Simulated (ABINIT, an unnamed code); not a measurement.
# YbAs (Fm-3m): phonons by linear response

Aim: the phonon dispersion of YbAs (Fm-3m), checked by a second program.

Program: ABINIT 10.8.3. Level of theory: DFT PBEsol, scalar-relativistic, plane waves, PseudoDojo norm-conserving, 4f in core pseudopotentials (the lanthanide files made for PBE). Results are calculated unless marked as measured.

This is a report of a sequence of runs, with most program output left out.

## 1. Set-up

It takes space group Fm-3m (No. 225, cubic). Conventional cell: a = 5.698 Å, b = 5.698 Å, c = 5.698 Å, α = 90.00°, β = 90.00°, γ = 90.00°. Nearest to Yb lie 6 As at 2.85 Å. Nearest to As lie 6 Yb at 2.85 Å. Farther neighbours are not listed.

## 2. A probe with smearing

A first run with smearing and empty bands tells whether the crystal has a gap, which decides between fixed occupations and smearing later on.

probe.abi reads:

```
# ground state
tolvrs 1.0d-08
prtden 1
prtwf 1

# basis, mesh and filling
ecut 38.0
ixc -116133
ngkpt 6 6 6
nshiftk 1
shiftk 0.0 0.0 0.0
istwfk *1
occopt 7
tsmear 0.005
nband 20
nstep 100
diemac 9.0
prtebands 0
prtgsr 0

# cell and atoms
acell 7.61388502 7.61388502 7.61388502
rprim 
    0.0 0.7071067812 0.7071067812
    0.7071067812 0.0 0.7071067812
    0.7071067812 0.7071067812 0.0
ntypat 2
znucl 70 33
natom 2
typat 1 2
xred 
    0.0 0.0 0.0
    0.5 0.5 0.5
pp_dirpath "./pseudo"
pseudos "Yb.upf, As.upf"
```

On the command line:

```
$ OMP_NUM_THREADS=1 mpirun -n 4 abinit probe.abi > probe.log
```

Numbers from this step:

```
volume per atom   : 23.12 Å³
pressure          : -3.321 GPa
gap on the k-mesh : 0 eV
```

No gap opens on this mesh, so smearing is kept; the printed pressure holds the stress of the finite basis too.

## 3. Relaxation

The harmonic expansion needs vanishing forces, and a free crystal bears no stress, so cell and atoms are brought to rest. Stress is more sensitive to the basis than forces are: the last 3 Ha under the cutoff are smoothed with ecutsm, and the cutoff is raised above that of the later runs.

relax.abi reads:

```
# relaxation
ionmov 2
optcell 2
dilatmx 1.08
ntime 40
tolmxf 1.0d-05
tolvrs 1.0d-14
prtwf 0
prtden 0
chksymtnons 0

# basis, mesh and filling
ecut 47.0
ecutsm 3.0
ixc -116133
ngkpt 8 8 8
nshiftk 1
shiftk 0.0 0.0 0.0
istwfk *1
occopt 7
tsmear 0.01
nband 20
nstep 100
diemac 1000000.0
prtebands 0
prtgsr 0

# cell and atoms
acell 7.61388502 7.61388502 7.61388502
rprim 
    0.0 0.7071067812 0.7071067812
    0.7071067812 0.0 0.7071067812
    0.7071067812 0.7071067812 0.0
ntypat 2
znucl 70 33
natom 2
typat 1 2
xred 
    0.0 0.0 0.0
    0.5 0.5 0.5
pp_dirpath "./pseudo"
pseudos "Yb.upf, As.upf"
```

On the command line:

```
$ OMP_NUM_THREADS=1 mpirun -n 4 abinit relax.abi > relax.log
```

Relaxation path:

```
step  energy less that of the first step (eV)  largest force (eV/Å)  volume (Å³)
   1                                   0.0000                0.0000        46.25
   2                                  -0.0054                0.0000        45.88
   3                                  -0.0122                0.0000        44.76
   4                                  -0.0122                0.0000        44.80
```

```
conventional cell, symmetrised  before  after  change
                         a (Å)   5.698  5.638  -1.1 %
                         b (Å)   5.698  5.638  -1.1 %
                         c (Å)   5.698  5.638  -1.1 %
              volume (Å³/atom)   23.12  22.40  -3.1 %
```

The relaxed structure:

```xyz
2
Lattice="0.0000 2.8190 2.8190 2.8190 0.0000 2.8190 2.8190 2.8190 0.0000" Properties=species:S:1:pos:R:3 pbc="T T T"
Yb    0.0000    0.0000    0.0000
As    2.8190    2.8190    2.8190
```

Numbers from this step:

```yaml
volume_per_atom: 22.40 Å³
pressure: -0.002142 GPa
```

The volume changes by -3.1 % in this run and stands -3.1 % from the first cell.

## 4. Ground state

The response is built on these wavefunctions, so the potential is converged far more tightly than an energy would need. Smearing stays on, as the first look found no gap above 0.3 eV.

gs.abi reads:

```
# ground state
tolvrs 1.0d-16
prtden 1
prtwf 1

# basis, mesh and filling
ecut 38.0
ixc -116133
ngkpt 8 8 8
nshiftk 1
shiftk 0.0 0.0 0.0
istwfk *1
occopt 7
tsmear 0.01
nband 20
nstep 100
diemac 1000000.0
prtebands 0
prtgsr 0

# cell and atoms
acell 7.533659294 7.533659294 7.533659294
rprim 
    0.0 0.7071067812 0.7071067812
    0.7071067812 0.0 0.7071067812
    0.7071067812 0.7071067812 0.0
ntypat 2
znucl 70 33
natom 2
typat 1 2
xred 
    0.0 0.0 0.0
    0.5 0.5 0.5
pp_dirpath "./pseudo"
pseudos "Yb.upf, As.upf"
```

On the command line:

```
$ OMP_NUM_THREADS=1 mpirun -n 4 abinit gs.abi > gs.log
```

Read from the output:

```
pressure : -0.8308 GPa
```

The cell stands at -0.83 GPa: the relaxation ran with a smoothed and higher cutoff, and the difference is a stress of the finite basis.

## 5. Linear response at Γ

At q = 0 one unit cell holds all displacements. The response is solved for single atoms along the cell's directions, and symmetry skips those that follow from others. The crystal is treated as a metal, which screens a static field, so no field response is asked.

dfpt_gamma.abi reads:

```

# common to the responses
getwfk_filepath "gso_WFK"
kptopt 2
nqpt 1
qpt 0.0 0.0 0.0
asr 0
chneut 0

# displacements
rfphon 1
rfatpol 1 2
rfdir 1 1 1
tolvrs 1.0d-10
prtwf 0
prtpot 1

# basis, mesh and filling
ecut 38.0
ixc -116133
ngkpt 8 8 8
nshiftk 1
shiftk 0.0 0.0 0.0
istwfk *1
occopt 7
tsmear 0.01
nband 20
nstep 100
diemac 1000000.0
prtebands 0
prtgsr 0

# cell and atoms
acell 7.533659294 7.533659294 7.533659294
rprim 
    0.0 0.7071067812 0.7071067812
    0.7071067812 0.0 0.7071067812
    0.7071067812 0.7071067812 0.0
ntypat 2
znucl 70 33
natom 2
typat 1 2
xred 
    0.0 0.0 0.0
    0.5 0.5 0.5
pp_dirpath "./pseudo"
pseudos "Yb.upf, As.upf"
```

On the command line:

```
$ OMP_NUM_THREADS=1 mpirun -n 4 abinit dfpt_gamma.abi > dfpt_gamma.log
```

Numbers from this step:

- largest acoustic frequency at the zone centre before the sum rule: -6.22 cm⁻¹
- highest optical zone-centre mode (no LO-TO term): 175.6 cm⁻¹
- lowest optical zone-centre mode: 175.6 cm⁻¹

The acoustic modes at Γ come out as far as 6.2 cm⁻¹ from zero, where they should vanish, a small numerical error.

## 6. Linear response on the mesh

Linear response treats each wavevector of the 2×2×2 mesh in the unit cell; the first-order potentials are kept for the electron-phonon matrix elements.

dfpt_q.abi reads:

```
ndtset 2

# wavevectors
qpt1 0.5 0.0 0.0
qpt2 0.5 0.5 0.0

# displacements
getwfk_filepath "gso_WFK"
getwfq_filepath "gso_WFK"
kptopt 3
nqpt 1
rfphon 1
rfatpol 1 2
rfdir 1 1 1
tolvrs 1.0d-10
prtwf 0
prtpot 1

# basis, mesh and filling
ecut 38.0
ixc -116133
ngkpt 8 8 8
nshiftk 1
shiftk 0.0 0.0 0.0
istwfk *1
occopt 7
tsmear 0.01
nband 20
nstep 100
diemac 1000000.0
prtebands 0
prtgsr 0

# cell and atoms
acell 7.533659294 7.533659294 7.533659294
rprim 
    0.0 0.7071067812 0.7071067812
    0.7071067812 0.0 0.7071067812
    0.7071067812 0.7071067812 0.0
ntypat 2
znucl 70 33
natom 2
typat 1 2
xred 
    0.0 0.0 0.0
    0.5 0.5 0.5
pp_dirpath "./pseudo"
pseudos "Yb.upf, As.upf"
```

On the command line:

```
$ OMP_NUM_THREADS=1 mpirun -n 4 abinit dfpt_q.abi > dfpt_q.log
```

Read from the output:

| Item | Value |
| --- | --- |
| lowest mode on the q mesh (acoustic ones at the zone centre apart) | 73.24 cm⁻¹ |

Frequencies (cm⁻¹) before the sum rule at the irreducible wavevectors but Γ, which is solved apart; negative means imaginary. Frequencies by wavevector:

```
q (fractions)  star  mode 1  mode 2  mode 3  mode 4  mode 5  mode 6
      0.5 0 0     4   97.85   97.85   150.8     168     168   200.3
    0.5 0.5 0     3   73.24   73.24   89.84   174.8   174.8   195.4
```

## 7. Interpolated phonon bands

anaddb transforms the dynamical matrices to force constants and back along the path; points of the mesh come back as solved, but for the sum rule and, in polar crystals, the LO-TO term at Γ; the rest is interpolation.

anaddb.abi reads:

```
ddb_filepath "all_DDB"
output_file "anaddb.abo"
outdata_prefix "anaddb"
ifcflag 1
ngqpt 2 2 2
nqshft 1
q1shft 0.0 0.0 0.0
asr 1
chneut 0
dipdip 0
dipquad 0
quadquad 0
enunit 0
eivec 0
nph1l 62
qph1l 
    0.0 0.0 0.0 1.0
    0.05 0.0 0.05 1.0
    0.1 0.0 0.1 1.0
    0.15 0.0 0.15 1.0
    0.2 0.0 0.2 1.0
    0.25 0.0 0.25 1.0
    0.3 0.0 0.3 1.0
    0.35 0.0 0.35 1.0
    0.4 0.0 0.4 1.0
    0.45 0.0 0.45 1.0
    0.5 0.0 0.5 1.0
    0.5125 0.025 0.5125 1.0
    0.525 0.05 0.525 1.0
    0.5375 0.075 0.5375 1.0
    0.55 0.1 0.55 1.0
    0.5625 0.125 0.5625 1.0
    0.575 0.15 0.575 1.0
    0.5875 0.175 0.5875 1.0
    0.6 0.2 0.6 1.0
    0.6125 0.225 0.6125 1.0
    0.625 0.25 0.625 1.0
    0.375 0.375 0.75 1.0
    0.3375 0.3375 0.675 1.0
    0.3 0.3 0.6 1.0
    0.2625 0.2625 0.525 1.0
    0.225 0.225 0.45 1.0
    0.1875 0.1875 0.375 1.0
    0.15 0.15 0.3 1.0
    0.1125 0.1125 0.225 1.0
    0.075 0.075 0.15 1.0
    0.0375 0.0375 0.075 1.0
    0.0 0.0 0.0 1.0
    0.05 0.05 0.05 1.0
    0.1 0.1 0.1 1.0
    0.15 0.15 0.15 1.0
    0.2 0.2 0.2 1.0
    0.25 0.25 0.25 1.0
    0.3 0.3 0.3 1.0
    0.35 0.35 0.35 1.0
    0.4 0.4 0.4 1.0
    0.45 0.45 0.45 1.0
    0.5 0.5 0.5 1.0
    0.5 0.475 0.525 1.0
    0.5 0.45 0.55 1.0
    0.5 0.425 0.575 1.0
    0.5 0.4 0.6 1.0
    0.5 0.375 0.625 1.0
    0.5 0.35 0.65 1.0
    0.5 0.325 0.675 1.0
    0.5 0.3 0.7 1.0
    0.5 0.275 0.725 1.0
    0.5 0.25 0.75 1.0
    0.5 0.225 0.725 1.0
    0.5 0.2 0.7 1.0
    0.5 0.175 0.675 1.0
    0.5 0.15 0.65 1.0
    0.5 0.125 0.625 1.0
    0.5 0.1 0.6 1.0
    0.5 0.075 0.575 1.0
    0.5 0.05 0.55 1.0
    0.5 0.025 0.525 1.0
    0.5 0.0 0.5 1.0
```

mrgddb.in reads:

```
all_DDB
merged
3
dfpt_gammao_DDB
dfpt_qo_DS1_DDB
dfpt_qo_DS2_DDB
```

On the command line:

```
$ mrgddb < mrgddb.in > mrgddb.log
$ OMP_NUM_THREADS=1 anaddb anaddb.abi > anaddb.log
```

Read from the output:

```
lowest frequency on the path : 0 cm⁻¹
```

Anaddb. Phonon branches along the path, in cm⁻¹:

```
    point  branch 1  branch 2  branch 3  branch 4  branch 5  branch 6
        Γ         0         0         0       176       176       176
  halfway        63        63       110       172       180       180
        X        73        73        90       175       175       196
  halfway        76        84        91       174       177       196
        U        84        92       106       170       182       195
jump to K        84        92       106       170       182       195
  halfway        73        83       119       164       184       186
        Γ         0         0         0       176       176       176
  halfway        70        70       106       172       172       189
        L        98        98       151       168       168       201
  halfway        92        94       128       168       182       195
        W        89        89       108       165       190       190
  halfway        80        91        91       171       181       195
        X        73        73        90       175       175       196
```

All branches are real along the path.

## 8. Density of states

Sums over the zone need many more wavevectors than were solved, so the interpolation is sampled on a dense mesh.

anaddb.abi reads:

```
ddb_filepath "all_DDB"
output_file "anaddb.abo"
outdata_prefix "anaddb"
ifcflag 1
ngqpt 2 2 2
nqshft 1
q1shft 0.0 0.0 0.0
asr 1
chneut 0
dipdip 0
dipquad 0
quadquad 0
prtdos 2
ng2qpt 14 14 14
dosdeltae 4.5563e-06
ntemper 11
temperinc 100.0
tempermin 0.0
```

On the command line:

```
$ OMP_NUM_THREADS=1 anaddb anaddb.abi > anaddb.log
```

This step gave:

* share of modes beyond 3i cm⁻¹ on the dense interpolated mesh: 0
* zero-point energy per atom: 25.49 meV
* heat capacity at 300 K: 23.98 J/(mol atoms K)
* vibrational entropy at 300 K: 37.55 J/(mol atoms K)

The phonon density of states has structure finer than the step of the table below, so its rows give means over 10 cm⁻¹, whole bins alone (the curve runs from -30 to 231 cm⁻¹). Peaks (cm⁻¹: height): 91.0: 0.169, 168.0: 0.165, 180.0: 0.125, 193.0: 0.132.

Tetrahedra. Table of phonon density of states by wavenumber; means over each step:

```
wavenumber (cm⁻¹)  phonon density of states (1/cm⁻¹/cell)
                0                                  1.5e-6
               10                                  5.8e-5
               20                                  3.1e-4
               30                                 0.00119
               40                                 0.00267
               50                                 0.00485
               60                                 0.00902
               70                                  0.0209
               80                                  0.0533
               90                                   0.107
              100                                  0.0206
              110                                  0.0240
              120                                  0.0265
              130                                  0.0210
              140                                 0.00739
              150                                 0.00106
              160                                 0.00385
              170                                  0.0995
              180                                  0.0984
              190                                  0.0851
              200                                  0.0134
              210                                       0
```

Harmonic thermodynamic functions per atom, summed over the density of states scaled to three modes an atom; melting is ignored. Thermodynamic functions:

```
T (K)  F_vib (meV/atom)  S (J/mol-atom/K)  C_V (J/mol-atom/K)
    0             25.49                 0                   0
   50              24.9             4.118               8.988
  100              20.3              13.6               18.02
  200             -1.85             28.03               22.85
  300            -36.14             37.55               23.98
  400            -78.83             44.52               24.39
  500            -127.9             49.98               24.59
  600            -182.1             54.48                24.7
  700            -240.6             58.29               24.76
  800            -302.8              61.6                24.8
  900            -368.1             64.52               24.83
 1000            -436.4             67.14               24.85
```

At 300 K the heat capacity has reached 96 % of the Dulong-Petit value.

## 9. A second program

A second program on the same cell, potentials, cutoff and meshes tests the implementation of the phonon response, not its convergence.

This step: DFT PBEsol, scalar-relativistic, plane waves, norm-conserving pseudopotentials, 4f in core (unnamed code).

input.yaml reads:

```yaml
crystal:
  lattice:
    - [0.0, 2.8189807529, 2.8189807529]
    - [2.8189807529, 0.0, 2.8189807529]
    - [2.8189807529, 2.8189807529, 0.0]
  atoms:
    - { symbol: Yb, position: [0.0, 0.0, 0.0] }
    - { symbol: As, position: [0.5, 0.5, 0.5] }
kpoints:
  mp_grid: { grid: [8, 8, 8] }
hamiltonian:
  xc: pbesol
  pseudopotentials:
    kind: nc
    paw: { Yb: "pseudopotentials/pbe/nc/lanthanide_3plus/Yb.nc.paw" }
    accuracy: standard
scf:
  occupations: { method: gaussian, width: 0.27211 }
output:
  eigenvalues: true
basis:
  ecutwfc: 1034.033
phonons:
  method: dfpt
  qmesh: [2, 2, 2]
  temperatures: { t_max: 1000, t_step: 50 }
  qpath:
    path:
      - [[0.0, 0.0, 0.0], [0.5, 0.0, 0.5], [0.625, 0.25, 0.625]]
      - [[0.375, 0.375, 0.75], [0.0, 0.0, 0.0], [0.5, 0.5, 0.5], [0.5, 0.25, 0.75], [0.5, 0.0, 0.5]]
    npoints: 10
  electrical_resistivity: { temperatures: [77, 300], mesh: [16, 16, 16] }
```

On the command line:

```
$ dft run input.yaml --threads 4 --pin off --max-ram 16384MiB --backend cpu --events-out ev --progress --plain --runs-dir out
```

Run time: 99 s. Hardware: 4 threads; peak memory 1.6 GiB.

This step gave:

- sum-rule residual before enforcement: 4.30e-5 eV/Å²
- mean frequency: 137 cm⁻¹
- Debye temperature (second moment): 269 K
- logarithmic mean frequency: 128.1 cm⁻¹
- highest optical zone-centre mode (no LO-TO term): 175.9 cm⁻¹
- lowest optical zone-centre mode: 175.9 cm⁻¹
- lowest mode on the q mesh (acoustic ones at the zone centre apart): 73.36 cm⁻¹
- zero-point energy per atom: 25.48 meV
- heat capacity at 300 K: 23.97 J/(mol atoms K)
- vibrational entropy at 300 K: 37.58 J/(mol atoms K)

## 10. Side by side: ABINIT PseudoDojo and the unnamed code, PseudoDojo

Numbers from this step:

```
root-mean-square difference             : 0.29 cm⁻¹
largest difference                      : 0.53 cm⁻¹
root-mean-square difference on the path : 0 cm⁻¹
largest difference on the path          : 0.1 cm⁻¹
```

The 12 of 15 modes that differ most. Frequencies side by side:

```
q (reciprocal lattice)  mode  ABINIT PseudoDojo (cm⁻¹)  unnamed, PseudoDojo (cm⁻¹)
                 0 0 0     4                     175.6                      175.9
                 0 0 0     5                     175.6                      175.9
                 0 0 0     6                     175.6                      175.9
               0.5 0 0     4                       168                      168.6
               0.5 0 0     5                       168                      168.6
               0.5 0 0     6                     200.3                      200.6
             0.5 0.5 0     1                     73.24                      73.36
             0.5 0.5 0     2                     73.24                      73.36
             0.5 0.5 0     3                     89.84                      89.97
             0.5 0.5 0     4                     174.8                      175.1
             0.5 0.5 0     5                     174.8                      175.1
             0.5 0.5 0     6                     195.4                      195.7
```

The interpolated bands of the two lie on top of each other.

At the solved wavevectors the largest difference (acoustic modes at Γ apart) is 0.3 % of the highest mode.

## 11. Results

```
space group after relaxation                                       : Fm-3m
volume per atom                                                    : 22.4 Å³
highest optical zone-centre mode (no LO-TO term)                   : 175.6 cm⁻¹
q mesh                                                             : 2×2×2
lowest mode on the q mesh (acoustic ones at the zone centre apart) : 73.2 cm⁻¹
zero-point energy per atom                                         : 25.5 meV
heat capacity at 300 K                                             : 24.0 J/(mol atoms K)
vibrational entropy at 300 K                                       : 37.6 J/(mol atoms K)
imaginary modes on the q mesh                                      : none
largest difference from the unnamed code, PseudoDojo                         : 0.53 cm⁻¹
```

What this shows: YbAs (Fm-3m) is dynamically stable on the 2×2×2 mesh; its spectrum reaches 201 cm⁻¹. At the PBEsol level the optical modes of YbAs (Fm-3m) at the zone centre lie at 176 cm⁻¹. The base run prints -0.83 GPa, mostly the error of a finite basis; the relaxation, with a smoothed and higher cutoff, had brought the cell to rest. ABINIT PseudoDojo and the unnamed code, PseudoDojo agree to 0.53 cm⁻¹ (0.3 % of the highest mode compared) on all solved modes but the acoustic ones at Γ, without the LO-TO term. These are harmonic frequencies at zero temperature: anharmonic shifts and linewidths and thermal expansion are left out. Spin-orbit coupling is left out, which can matter for the heavy elements here. In a metal the frequencies hang on the k mesh and the smearing, most of all near Kohn anomalies. The 4f electrons are frozen in the core as for a trivalent ion, in files made for PBE, so their moments and any magnetic order are left out. The unnamed code warns that the cutoff lies 10 % under the one recommended for these files; agreement at one cutoff is not convergence. Electron-phonon sums were run after this but are left out, since no second program bore their λ out within 30 %; a λ that a log prints is not taken as a result. The q mesh stands for a supercell only 8.0 Å across, so branches between the solved wavevectors are rough.

[Host names and launcher messages were left out of these logs when they were recorded.]

[Logs are printed without paths, hosts, clocks, repeated set-up lines and the standing remarks that a program may print on its own settings, such as how far it seeks lower states.]

[Hosts, paths, dates, database ids (printed as entryN), source tags and the programs' standing remarks are cut or masked in the printed files.]
